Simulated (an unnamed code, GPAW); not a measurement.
# CdCl2 (model structure): converging an optical spectrum

Which mesh, basis and number of bands does the spectrum of CdCl2 (model structure) need? The cell is first relaxed with the unnamed code.

Method: DFT, PBE, plane-wave PAW (GPAW data sets), scalar-relativistic, RPA, optical limit, in GPAW 26.7.0.

This is a report of a sequence of runs, with most program output left out.

### 1. Set-up

The cell holds 3 atoms: 1 Cd and 2 Cl. Cell: a = 3.925 Å, b = 3.925 Å, c = 29.459 Å, α = 90.0°, β = 90.0°, γ = 90.0°. All Zn replaced by Cd in a single layer of ZnCl2. Vacuum lies along c. The height across the vacuum is the one that the program set for its solve, not the one typed.

### 2. Relaxation

The structure was built or cut out here, so it is relaxed before any spectrum is computed.

Contents of input.yaml:

```yaml
crystal:
  lattice:
    - [3.92472393, 0.0, 0.0]
    - [0.0, 3.92472393, 0.0]
    - [0.0, 0.0, 18.6675]
  atoms:
    - { symbol: Cd, position: [0.0, 0.0, 0.5] }
    - { symbol: Cl, position: [0.5, 0.0, 0.57578716] }
    - { symbol: Cl, position: [0.0, 0.5, 0.42421284] }
  periodic: [true, true, false]
kpoints:
  mp_grid: { grid: [6, 6, 1] }
scf:
  occupations: { method: fermi_dirac, width: 0.05 }
hamiltonian:
  xc: pbe
output:
  forces: true
  stress: true
relax:
  f_tol: 0.02
  max_steps: 50
  cell: {}
```

Started as:

```
$ dft run input.yaml --threads 1 --pin off --max-ram 5120MiB --backend cpu --events-out ev --progress --plain --runs-dir out
```

It took 42 s on 1 thread of Arm Neoverse V2, shared host; peak memory 0.51 GiB.

The relaxation ends with a largest force component of 8.6e-4 eV/Å.

### 3. Ground state

The self-consistent density comes first; it also tells whether there is a gap, which decides the occupations and the need for a Drude term.

The cell differs from the one that the last finished run ended in (c 29.459 → 18.668 Å).

Contents of gs.py:

```python
from ase import Atoms
from ase.dft.bandgap import bandgap
from gpaw import GPAW, PW, FermiDirac

atoms = Atoms(['Cd', 'Cl', 'Cl'],
              cell=[[4.074812176300, 0.000000000000, 0.000000000000],
                    [0.000000000000, 4.074812176300, 0.000000000000],
                    [0.000000000000, 0.000000000000, 18.667500000000]],
              scaled_positions=[[1.000000000000, 0.000000000000, 0.500000000000],
                                [0.500000000000, 0.000000000000, 0.578401347100],
                                [1.000000000000, 0.500000000000, 0.421598652900]],
              pbc=[True, True, False])
atoms.calc = GPAW(mode=PW(500), xc='PBE', kpts={'size': (6, 6, 1), 'gamma': True},
                  occupations=FermiDirac(0.05), maxiter=150, txt='gs.txt')
print('energy (eV)', atoms.get_potential_energy())
print('Fermi level (eV)', atoms.calc.get_fermi_level())
print('valence electrons', atoms.calc.get_number_of_electrons())
print('gap (eV)', bandgap(atoms.calc, output=None)[0])
print('direct gap (eV)', bandgap(atoms.calc, direct=True, output=None)[0])
atoms.calc.write('gs.gpw')
```

Started as:

```
$ OMP_NUM_THREADS=1 python gs.py
```

There is a gap, 3.64 eV on this mesh (points off the mesh can give less), so no carriers' term is needed.

### 4. Bands for the response

The response needs many more empty bands than the density does.

Contents of nscf.py:

```python
from ase.dft.bandgap import bandgap
from gpaw import GPAW, FermiDirac

calc = GPAW('gs.gpw').fixed_density(kpts={'size': (14, 14, 1), 'gamma': True}, nbands=76, convergence={'bands': 70},
                                    occupations=FermiDirac(0.001), txt='nscf.txt')
print('gap (eV)', bandgap(calc, output=None)[0])
print('direct gap (eV)', bandgap(calc, direct=True, output=None)[0])
print('top band over the Fermi level (eV)', min(calc.get_eigenvalues(kpt=k)[69] for k in range(len(calc.get_ibz_k_points()))) - calc.get_fermi_level())
calc.write('full.gpw', mode='all')
```

Started as:

```
$ OMP_NUM_THREADS=1 python nscf.py
```

### 5. Dielectric function, RPA

Transitions between filled and empty bands, summed over the zone, give the optical response, so mesh, band count and broadening shape it.

The induced potential is part of this response.

Contents of df.py:

```python
from gpaw.response.df import DielectricFunction

df = DielectricFunction('full.gpw', frequencies={'type': 'nonlinear', 'domega0': 0.03, 'omega2': 8},
                        ecut=60,
                        eta=0.15,
                        nbands=70,
                        truncation='2D',
                        txt='df.txt')
for direction in ['x']:
    df.get_polarizability(xc='RPA', direction=direction, filename=f'df_{direction}.csv')
```

Started as:

```
$ OMP_NUM_THREADS=1 python df.py
```

The absorbance of the free sheet, E ∥ x has structure finer than the step of the table below, so its rows give means over 0.5 eV, whole bins alone (the curve runs from 0 to 15.0 eV). Peaks (eV: height): 5.51: 4.15, 8.21: 6.25, 11.03: 6.21.

Values under the direct gap are tails of Lorentzian lines. Table of absorbance of the free sheet, E ∥ x by photon energy; means over each step:

photon energy (eV), absorbance of the free sheet, E ∥ x (%) and a bar:
```
      0.5       0.00 
      1.0       0.00 
      1.5       0.01 
      2.0       0.02 
      2.5       0.04 
      3.0       0.09 
      3.5       0.43 ##
      4.0       1.24 ######
      4.5       1.65 ########
      5.0       2.45 ############
      5.5       3.75 ###################
      6.0       2.78 ##############
      6.5       2.59 #############
      7.0       3.30 ################
      7.5       3.38 #################
      8.0       5.40 ###########################
      8.5       5.16 ##########################
      9.0       4.90 ########################
      9.5       4.40 ######################
     10.0       5.18 ##########################
     10.5       5.54 ###########################
     11.0       6.05 ##############################
     11.5       5.31 ##########################
     12.0       4.39 ######################
     12.5       4.51 ######################
     13.0       4.62 #######################
     13.5       4.09 ####################
     14.0       3.75 ###################
     14.5       3.05 ###############
```

### 6. K-mesh of the sum at mesh points

A plain sum over mesh points converges slowly, because sharp features of the joint density of states are sampled at few places.

df.py is that of step 5.

Each run of this series follows a band step on its own mesh, and only the first axis is run.

```csv
k-mesh of the sum at mesh points,static polarisability along x (Å),against the last (%),curve against the last (%)
6×6×1,0.8029,+0.30,7.7
7×7×1,0.8011,+0.07,5.8
14×14×1,0.8005,+0.00,0.0
```

The curve's departure is the area between Im ε of a run and of the last, over the area under the last, as far as both reach.

The absorbance of the free sheet has structure finer than the step of the table below, so its rows give means over 0.5 eV, whole bins alone (the curve runs from 0 to 15.0 eV). Peaks (eV: height): 6×6×1 5.32: 4.26, 6.07: 3.47, 8.15: 6.63, 10.24: 6.16; 7×7×1 5.37: 3.91, 6.99: 3.73, 8.03: 6.18, 8.89: 5.53, 11.33: 6.00, 12.75: 4.96; 14×14×1 5.51: 4.15, 8.21: 6.25, 11.03: 6.21.

The runs together. The absorbance of the free sheet by photon energy; means over each step:

```csv
photon energy (eV),6×6×1 (%),7×7×1 (%),14×14×1 (%)
0.5,9.1e-4,9.0e-4,9.0e-4
1.0,0.00363,0.00360,0.00358
1.5,0.00899,0.00889,0.00884
2.0,0.0189,0.0186,0.0185
2.5,0.0389,0.0381,0.0376
3.0,0.0952,0.0912,0.0880
3.5,0.503,0.455,0.434
4.0,1.20,1.18,1.24
4.5,1.74,1.71,1.65
5.0,2.49,2.52,2.45
5.5,3.37,3.41,3.75
6.0,3.02,3.21,2.78
6.5,2.76,2.35,2.59
7.0,3.08,3.39,3.30
7.5,3.32,3.19,3.38
8.0,5.49,5.57,5.40
8.5,5.17,5.09,5.16
9.0,5.01,4.92,4.90
9.5,4.30,4.38,4.40
10.0,5.06,5.22,5.18
10.5,5.88,5.65,5.54
11.0,5.73,5.75,6.05
11.5,5.34,5.55,5.31
12.0,4.53,4.41,4.39
12.5,4.51,4.43,4.51
13.0,4.45,4.53,4.62
13.5,4.19,4.24,4.09
14.0,3.64,3.64,3.75
14.5,3.20,3.19,3.05
```

Even the cheapest run, 6×6×1, lies within 1 % of the last. The curve still moves by 6 % between the last two runs.

### 7. Number of bands

Each empty band adds transitions at higher energy and a little to the static response.

df.py: that of step 6 with these lines changed.

```diff
@@ -5,3 +5,3 @@
                         eta=0.15,
-                        nbands=70,
+                        nbands=18,
                         truncation='2D',
```

The other runs of the series differ from it in this setting alone.

```csv
number of bands,static polarisability along x (Å),against the last (%)
18 bands,0.6036,-24.59
22 bands,0.7066,-11.73
30 bands,0.7745,-3.25
47 bands,0.794,-0.81
70 bands,0.8005,+0.00
```

The runs together. Table of absorbance of the free sheet by photon energy; read off at these points:

```csv
photon energy (eV),18 bands (%),30 bands (%),70 bands (%)
0.25,1.9e-4,2.0e-4,2.0e-4
0.50,7.7e-4,8.2e-4,8.2e-4
0.75,0.00176,0.00188,0.00189
1.00,0.00324,0.00346,0.00348
1.25,0.00530,0.00565,0.00568
1.50,0.00809,0.00861,0.00866
1.75,0.0118,0.0126,0.0127
2.00,0.0169,0.0180,0.0181
2.25,0.0240,0.0255,0.0257
2.50,0.0342,0.0363,0.0366
2.75,0.0500,0.0529,0.0535
3.00,0.0771,0.0817,0.0827
3.25,0.135,0.143,0.145
3.50,0.321,0.342,0.349
3.75,0.899,0.959,0.978
4.00,1.15,1.23,1.25
4.25,1.31,1.39,1.40
4.50,1.50,1.59,1.60
4.75,1.88,1.97,1.99
5.00,2.18,2.27,2.31
```

From 47 bands on, the result stays within 1 % of the last run.

### 8. Local-field cutoff

This series holds local fields. The dielectric matrix grows with this cutoff, and its cost grows faster.

df.py: that of step 7 with these lines changed.

```diff
@@ -3,5 +3,5 @@
 df = DielectricFunction('full.gpw', frequencies={'type': 'nonlinear', 'domega0': 0.03, 'omega2': 8},
-                        ecut=60,
+                        ecut=10,
                         eta=0.15,
-                        nbands=18,
+                        nbands=70,
                         truncation='2D',
```

The other runs of the series differ from it in this setting alone.

```csv
local-field cutoff,static polarisability along x (Å),against the last (%),main peak (eV),curve against the last (%)
10 eV,0.9566,+19.50,10.82,29.9
20 eV,0.8097,+1.14,10.99,4.2
40 eV,0.8044,+0.48,11.00,1.9
60 eV,0.8005,+0.00,8.18,0.0
```

The absorbance of the free sheet has structure finer than the step of the table below, so its rows give means over 0.5 eV, whole bins alone (the curve runs from 0 to 15.0 eV). Peaks (eV: height): 10 eV 5.47: 4.41, 8.15: 8.45, 10.81: 9.10; 40 eV 5.47: 4.17, 8.15: 6.16, 11.03: 6.29; 60 eV 5.51: 4.15, 8.21: 6.25, 11.03: 6.21.

The runs together. Absorbance of the free sheet against photon energy; means over each step:

```csv
photon energy (eV),10 eV (%),40 eV (%),60 eV (%)
0.5,0.00103,9.1e-4,9.0e-4
1.0,0.00410,0.00365,0.00358
1.5,0.0101,0.00902,0.00884
2.0,0.0209,0.0189,0.0185
2.5,0.0421,0.0387,0.0376
3.0,0.0974,0.0914,0.0880
3.5,0.479,0.461,0.434
4.0,1.29,1.29,1.24
4.5,1.73,1.70,1.65
5.0,2.77,2.56,2.45
5.5,3.97,3.77,3.75
6.0,2.93,2.72,2.78
6.5,2.87,2.55,2.59
7.0,3.53,3.17,3.30
7.5,4.45,3.34,3.38
8.0,7.53,5.33,5.40
8.5,6.95,5.06,5.16
9.0,6.73,4.83,4.90
9.5,6.62,4.39,4.40
10.0,8.15,5.19,5.18
10.5,8.65,5.58,5.54
11.0,8.49,6.11,6.05
11.5,6.37,5.23,5.31
12.0,5.60,4.23,4.39
12.5,6.27,4.49,4.51
13.0,5.67,4.67,4.62
13.5,5.05,4.16,4.09
14.0,4.51,3.78,3.75
14.5,4.25,3.08,3.05
```

From 40 eV on, the result stays within 1 % of the last run. The whole curve is within 5 % from 20 eV on.

### 9. Results

| Item | Value |
| --- | --- |
| k-mesh of the sum at mesh points | 6×6×1 (0.8029 Å) |
| number of bands | 47 bands (0.7940 Å) |
| local-field cutoff | 40 eV (0.8044 Å) |

In words: Settings that hold the static response within 1 %: number of bands: 47 bands; local-field cutoff: 40 eV; k-mesh of the sum at mesh points: 6×6×1. The static response is most sensitive to the number of bands, where the cheapest run is off by 24.6 %. For the whole curve within 5 %: local-field cutoff: 20 eV. Converging each setting alone doesn't prove that they hold together. Convergence concerns the numerics only. Excitons and phonon-assisted transitions are missing; PBE gaps are as a rule too small, which pulls the onset down and the polarisability up. The sum runs over mesh points, so small or evenly spaced maxima can still be ripples of the mesh. GPAW gives the polarisability directly, with the Coulomb interaction cut off across the sheet. In this version of GPAW the matrix elements of the optical limit are incomplete, which can lower ε − 1 by up to a tenth where first-row anions or d states rule, and shift it by more in d metals. Besides steps told in other documents, this task had 2 steps that the program refused or didn't finish and 1 step that ran out of time; those not told in a step above aren't shown.

[Machine, clock and banner lines and Python warnings are left out of the logs.]

[Logs are printed without paths, hosts, clocks, repeated set-up lines and the standing remarks that a program may print on its own settings, such as how far it seeks lower states.]

[Hosts, paths, dates, database ids (printed as entryN), source tags and the programs' standing remarks are cut or masked in the printed files.]
